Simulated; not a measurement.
## G0W0 on several functionals: SrZrO3 (P4mm)

How much of the starting functional survives in the G0W0 gap of SrZrO3 (P4mm)?

Calculated with an electronic-structure code; G0W0 on several functionals, plane waves, PAW.

## (1) The starting structure

Symmetry: P4mm, No. 99, tetragonal system. Conventional cell: a = 4.177 Å, b = 4.177 Å, c = 4.275 Å, α = 90.00°, β = 90.00°, γ = 90.00°. Sr has 12 O at 2.68 to 3.34 Å nearest. Nearest to Zr lie 6 O at 2.03 to 2.25 Å. Nearest to O lie 2 Zr at 2.03 to 2.25 Å and 4 Sr at 2.97 Å. O has 2 Zr at 2.10 Å and 4 Sr at 2.68 to 3.34 Å nearest. Farther neighbours and most contacts between anions are not listed.

The cell and positions are those that the Materials Project relaxed with its own functionals (PBE, PBE+U or r2SCAN), kept fixed.

## (2) G0W0 on LDA

G0W0 replaces the xc potential by the self-energy, built once from these orbitals. Only a window of levels is corrected, while the sums run over the empty bands that the input names. This step takes PAW set soft_1 files.

This step: G0W0 on LDA, plane waves, PAW; PAW set soft_1.

input.yaml

```yaml
crystal:
  lattice:
    - [4.176861, 0.0, 0.0]
    - [0.0, 4.176861, 0.0]
    - [0.0, 0.0, 4.274988]
  atoms:
    - { symbol: Sr, position: [0.5, 0.5, 0.558984] }
    - { symbol: Zr, position: [0.0, 0.0, 0.004599] }
    - { symbol: O, position: [0.0, 0.0, 0.479002] }
    - { symbol: O, position: [0.5, 0.0, 0.950708] }
    - { symbol: O, position: [0.0, 0.5, 0.950708] }
kpoints:
  mp_grid: { grid: [4, 4, 4] }
hamiltonian:
  xc: lda
  pseudopotentials: { kind: paw, paw: { folder: soft_1 }, xc_functional: pbe }
scf:
  occupations: { method: fixed }
gw:
  n_empty_bands: 274
  ecut_chi: 138
  qp_bands: [v2, c2]
  qp_kpoints: band_edges
  screening: { model: contour_deformation }
```

On the command line:

```bash
> dft run input.yaml --threads 3 --pin off --max-ram 92160MiB --backend cuda --events-out ev --progress --plain --runs-dir out --devices 1 --max-vram 13GiB
```

Numbers of over 12 decimals in the logs are rounded to 6 here.

The log of the run:

```text
GPUs: using 1 of 1 available (devices: 1).
Engine: dft, x86_64-unknown-linux-gnu
Pseudopotentials: kind: paw
Pseudopotential: Sr, paw, valence charge 10, recommended cutoff 420 eV (normal), soft_1/Sr.paw
Pseudopotential: Zr, paw, valence charge 12, recommended cutoff 420 eV (normal), soft_1/Zr.paw
Pseudopotential: O, paw, valence charge 6, recommended cutoff 420 eV (normal), soft_1/O.paw
Functional definition: SPW92
  exchange = slater_x
  correlation = pw_c
device memory: the entry about to start is reckoned to put 0.7 GiB on a device that reports 34.6 GiB free (of which the cap on the GPU budget leaves the run 13.0 GiB)
GPU FFT provider: cuFFT
GPU libraries: cuBLAS 13.8.2, cuFFT 12.4.0, cuSOLVER 12.3.4
Crystal: 5 atoms, lattice volume = 74.582 Å³
Basis set: ecut = 420 eV, 1407 PW (Γ)
Bands: 25, of which v1, the nominal top of the filled ones, is band 20 counted from 1 (19 counted from 0)
Symmetry: 8 space group operations
Space group: P4mm (ITA 99), of the structure as read, at distance tolerance 4.2e-5 Å
k-points: 18 of 64 (time reversal used)
Non-local potential: Sr, projectors of the file, l = 0: 3, l = 1: 2, l = 2: 2
Non-local potential: Zr, projectors of the file, l = 0: 3, l = 1: 2, l = 2: 2, l = 3: 1
Non-local potential: O, projectors of the file, l = 0: 2, l = 1: 2, l = 2: 1
PAW form: soft (Blöchl's): semilocal exchange-correlation on the pseudo side does not see the compensation charge
PAW frozen core: Sr, regenerated for the run's functional, and the local potential with it (the file was generated under x = pbe(κ = 0.804, μ = 0.219515), c = pbe(β = 0.066725))
PAW frozen core: Zr, regenerated for the run's functional, and the local potential with it (the file was generated under x = pbe(κ = 0.804, μ = 0.219515), c = pbe(β = 0.066725))
PAW frozen core: O, regenerated for the run's functional, and the local potential with it (the file was generated under x = pbe(κ = 0.804, μ = 0.219515), c = pbe(β = 0.066725))
PAW one-centre angular grid: Sr, 110 points (default); XC on 64 Gauss nodes
PAW one-centre angular grid: Zr, 590 points (default); XC on 64 Gauss nodes
PAW one-centre angular grid: O, 110 points (default); XC on 64 Gauss nodes
Initial density: superposition of atomic densities (chi_scale 0.1, normalization cell, long waves kept (reshape's long-wave potential 0.00 eV rms))
Initial wavefunctions: pseudopotential atomic-orbital guess
GPU buffer pool allocated for 27000 grid points (all kernels)
GPU transforms: local potential and band sums: pruned to the plane-wave sphere, on 27×27×30
Functional: x = slater, c = lda
SCF iter   1: F=—  HF=-9197.164175 eV  |F-HF|=—  |Δ(HF+E_count)|=         —  Δρ=5.83e-2  dr2=1.92e0  ethr=3.10e-3  ⟨swp⟩=5.4  Hψ=2167  notcnv=0  defer=35
preconditioner: auto → Resta (q_TF=auto, 2.459 Å⁻¹)  ε∞=4.3  [insulator: Δε(μ)=2.618 eV  Ē_g=12.875 eV  n_scr=18 (ndim 8)  ℏωp=23.6 eV  f_vac=0.000  ε∞_Penn≈4.3]
SCF iter   2: F=—  HF=-9196.807404 eV  |F-HF|=—  |Δ(HF+E_count)|=   3.57e-1  Δρ=2.54e-2  dr2=5.51e-1  ethr=3.10e-3  ⟨swp⟩=2.9  Hψ=935  notcnv=0  defer=38
SCF iter   3: F=—  HF=-9196.723156 eV  |F-HF|=—  |Δ(HF+E_count)|=   8.42e-2  Δρ=1.41e-2  dr2=1.35e-1  ethr=1.38e-3  ⟨swp⟩=3.0  Hψ=745  notcnv=0  defer=47
SCF iter   4: F=—  HF=-9196.697438 eV  |F-HF|=—  |Δ(HF+E_count)|=   2.57e-2  Δρ=3.24e-3  dr2=5.93e-3  ethr=3.38e-4  ⟨swp⟩=2.8  Hψ=886  notcnv=0  defer=51
SCF iter   5: F=—  HF=-9196.699266 eV  |F-HF|=—  |Δ(HF+E_count)|=   1.83e-3  Δρ=3.58e-3  dr2=7.78e-3  ethr=1.48e-5  ⟨swp⟩=2.6  Hψ=826  notcnv=0  defer=52
SCF iter   6: F=—  HF=-9196.697706 eV  |F-HF|=—  |Δ(HF+E_count)|=   1.56e-3  Δρ=2.86e-4  dr2=5.64e-5  ethr=1.48e-5  ⟨swp⟩=2.2  Hψ=691  notcnv=0  defer=50
SCF iter   7: F=—  HF=-9196.697716 eV  |F-HF|=—  |Δ(HF+E_count)|=   9.71e-6  Δρ=5.29e-5  dr2=2.50e-6  ethr=1.41e-7  ⟨swp⟩=2.5  Hψ=875  notcnv=0  defer=47
SCF iter   8: F=-9196.697716 eV  HF=-9196.697716 eV  |F-HF|=3.91e-9  |Δ(HF+E_count)|=   2.21e-8  Δρ=8.82e-6  dr2=6.86e-8  ethr=2.50e-10  ⟨swp⟩=10.1  Hψ=2582  notcnv=0
SCF 1 converged in 8 iterations: F = -9196.697716 eV  dr2 = 6.86e-8
  greatest PAW one-centre occupation: 0.994 electrons in one spin orbital (limit 2), on the Zr atom at site 1 (counted from 0), in its partial waves of l = 0
device memory: the entry about to start is reckoned to put 0.8 GiB on a device that reports 34.4 GiB free (of which the cap on the GPU budget leaves the run 13.0 GiB)
NSCF: frozen V_eff on 18 k-points, pencils in batches of 32, up to order 100
the band table was solved once the SCF had ended and its energy, with any forces and stress, was formed, with the checks that follow a solve (2160 applications of the Hamiltonian). They found nothing against the state; the energy, forces and stress were not computed again (output.eigenvalues in the input reference)
device memory: the entry about to start is reckoned to put 4.9 GiB on a device that reports 34.2 GiB free (of which the cap on the GPU budget leaves the run 13.0 GiB)
NSCF: frozen V_eff on 18 k-points
G₀W₀ screening: q 1/18
[... further progress lines ...]
SCF converged after 8 iterations
Free energy (F): -9196.697716 eV
Harris-Foulkes:  -9196.697716 eV  (|F-HF|=3.91e-9)
Internal energy: -9196.697716 eV  (E = F + TS)
E sigma→0 (E₀):  -9196.697716 eV
Fermi energy:    7.982274 eV
--- Per-component energies (eV) ---
  E_band       = -208.038416
  E_kinetic    = 1049.314264
  E_local      = -2375.523436  (includes V_loc(G=0)·N_el)
  E_nonlocal   = 475.101919
  E_hartree    = 763.635867
  E_xc         = -539.511101
  E_vxc        = -611.109903  (∫ρ·V_xc dr)
  E_paw        = -5904.920637  (= ΣΔE_a)
  E_vpaw       = -273.097783  (= ΣTr[D̂ρ^β])
  E_aug_tail   = 0.002313  (compensation charges beyond the density's cutoff)
  E_ewald      = -2665.752204
  E_core_change = 0.955299  (= ΣΔE_core)
  E_smearing   = -0.000000  (= −TS)
  E_closure    = 0.000000  (closes the sum)
  Σ components = -9196.697716   (vs F -9196.697716, Δ=0.00e0)
--- Band table (eV; the first three rows and the last of 18) ---
  k-point 0: bands = [... 16 lower, 6.9719, 7.4424, 7.4424, 7.6166, 11.2023, 11.7886, 11.7886, 12.0404, ... 1 higher]
  k-point 1: bands = [... 16 lower, 6.5710, 6.5710, 7.5332, 7.5332, 11.3523, 12.6859, 12.6859, 13.1117, ... 1 higher]
  k-point 2: bands = [... 16 lower, 6.3121, 6.3304, 7.5597, 7.5597, 11.5248, 13.7024, 13.7024, 14.4292, ... 1 higher]
  k-point 17: bands = [... 16 lower, 4.8700, 7.8374, 7.9710, 7.9710, 14.0868, 14.0868, 14.2671, 14.2979, ... 1 higher]
--- G₀W₀: contour deformation, 6 samples at zero and on the imaginary axis and 2 off it, 64 q-points, 274 empty bands' worth ---
  eigenvalues of the whole cell's RPA ε∞ on this k-mesh (on a slab, of 1 + 4πα/V) = 4.3960, 4.4055, 4.4055; static W/v taken at q = 0 is 0.227149
  bands read: the sum over 294 bands ends inside a degenerate multiplet in 1 slot, whose members it reads at an even weight; the widest, k=15: bands 294 to 295 (counted from 1) at 1/2 each
  gw.qp_kpoints: band_edges: 15 of 18 stored k-points solved, in 1 pass; an edge of the gap read off the rows below is read off those points alone
    valence top: of the k-points left out ik 9 came nearest to being solved in a further pass, in band 20 (counted from 1, as in the quasiparticle table): it holds the edge there only if its correction is more favourable than any solved in that band by at least 0.495 eV; those differ by 0.079 eV
    conduction bottom: of the k-points left out ik 4 came nearest to being solved in a further pass, in band 21 (counted from 1, as in the quasiparticle table): it holds the edge there only if its correction is more favourable than any solved in that band by at least 1.140 eV; those differ by 0.165 eV
    ik  band        ε_KS         Σx   Σc(E_QP)       V_xc       Z   E_QP_lin       E_QP  E_QP is
     0    19      7.4424   -25.7053     4.3127   -20.8597  0.7481     6.9055     6.9095  root
     0    20      7.6166   -26.4778     4.4961   -21.4309  0.7487     7.0615     7.0657  root
     0    21     11.2023    -9.5170    -4.9126   -15.6753  0.8089    12.4650    12.4480  root
     0    22     11.7886   -10.3540    -4.7413   -16.3463  0.8022    13.0569    13.0395  root
     1    19      7.5332   -26.1569     4.4323   -21.1787  0.7480     6.9833     6.9874  root
     1    20      7.5332   -26.1569     4.4323   -21.1787  0.7480     6.9833     6.9874  root
     1    21     11.3523    -9.7105    -4.9950   -15.9690  0.8065    12.6338    12.6158  root
     1    22     12.6859   -11.2853    -4.9221   -17.5311  0.7883    14.0324    14.0095  root
     2    19      7.5597   -26.3342     4.4648   -21.3200  0.7486     7.0061     7.0103  root
     2    20      7.5597   -26.3342     4.4648   -21.3200  0.7486     7.0061     7.0103  root
     2    21     11.5248    -9.9807    -5.1012   -16.3674  0.8032    12.8297    12.8103  root
     2    22     13.7024   -12.4353    -5.3509   -19.2070  0.7679    15.1574    15.1232  root
     3    19      7.2939   -25.3704     4.2687   -20.5501  0.7475     6.7381     6.7424  root
     3    20      7.5623   -26.4418     4.4981   -21.3858  0.7488     7.0001     7.0044  root
     3    21     11.8036   -10.4479    -4.7576   -16.4629  0.8018    13.0788    13.0610  root
     3    22     12.2733   -10.4720    -4.7201   -16.4736  0.7984    13.5739    13.5547  root
     5    19      7.3627   -26.2136     4.4558   -21.1783  0.7498     6.7785     6.7832  root
     5    20      7.5206   -24.6333     4.3218   -19.7438  0.7406     6.9480     6.9528  root
     5    21     12.5336   -11.4430    -5.0786   -17.8567  0.7860    13.8929    13.8686  root
     5    22     13.7214   -10.7236    -5.4154   -17.5195  0.7814    15.1325    15.1018  root
     6    19      7.2375   -25.4073     4.3130   -20.5307  0.7468     6.6694     6.6740  root
     6    20      7.5013   -26.4557     4.5299   -21.3554  0.7484     6.9264     6.9310  root
     6    21     12.0316   -10.7456    -4.9371   -16.9733  0.7980    13.3420    13.3222  root
     6    22     13.0914   -10.9193    -4.6455   -16.8742  0.7885    14.4230    14.4006  root
[...]
16    19      7.4867   -24.5302     4.3279   -19.6250  0.7406     6.9043     6.9094  root
    16    20      7.8140   -25.3401     4.3629   -20.4654  0.7415     7.2985     7.3022  root
    16    21     13.7624   -11.6296    -5.0995   -18.1125  0.7766    15.1757    15.1458  root
    16    22     13.7624   -11.6296    -5.0995   -18.1125  0.7766    15.1757    15.1458  root
    17    19      7.9710   -25.3463     4.3433   -20.4852  0.7412     7.4495     7.4532  root
    17    20      7.9710   -25.3463     4.3433   -20.4852  0.7412     7.4495     7.4532  root
    17    21     14.0868    -8.1417    -4.6278   -14.0400  0.8105    15.3774    15.3573  root
    17    22     14.0868    -8.1417    -4.6278   -14.0400  0.8105    15.3774    15.3573  root
```

The job ended after 29 s (1 × NVIDIA H100 80GB HBM3 (shared by 6 runs) with 3 threads of AMD EPYC 7R13 (Zen 3), shared host; peak memory 1.4 GiB; 42 s of CPU time).

In the SCF lines HF is the Harris–Foulkes energy and dr2 the Hartree energy of the density residual, in eV; the loop may stop once dr2 is under the threshold and the program's other checks hold. Hψ counts applications of the Hamiltonian.

This step gave:

```
bands summed                                 : 294
RPA ε∞ on this mesh (eigenvalues)            : 4.396, 4.405, 4.405
plane waves in the screening matrix          : 257
q-points in the mesh                         : 64
G0W0 gap on the mesh                         : 4.984 eV
k of the valence top                         : 0, -0.5, -0.5
k of the conduction bottom                   : 0, 0, 0
starting gap on the mesh                     : 3.220 eV
Z at the valence top                         : 0.7413
Z at the conduction bottom                   : 0.8089
least direct G0W0 gap on the computed points : 5.382 eV
```

The gap on the mesh goes from 3.22 eV to 4.98 eV, a correction of +1.76 eV. Between the two edge states, bare exchange in place of the xc potential would open the gap by 11.02 eV, and correlation takes back 9.25 eV.

(Part 1 of 2 ends here.)

[Paths, hosts, dates, memory and timing lines, banners, echoed tables and standing remarks are left out of the program output.]

[Logs are printed without paths, hosts, clocks, repeated set-up lines and the standing remarks that a program may print on its own settings, such as how far it seeks lower states.]

[Runs of the session that timed out or met a known fault of the program may be left out.]

[Cells called generated may have been cut or substituted from an entry of the Crystallography Open Database or the Materials Project.]

[Hosts, paths, dates, database ids (printed as entryN), source tags and the programs' standing remarks are cut or masked in the printed files.]
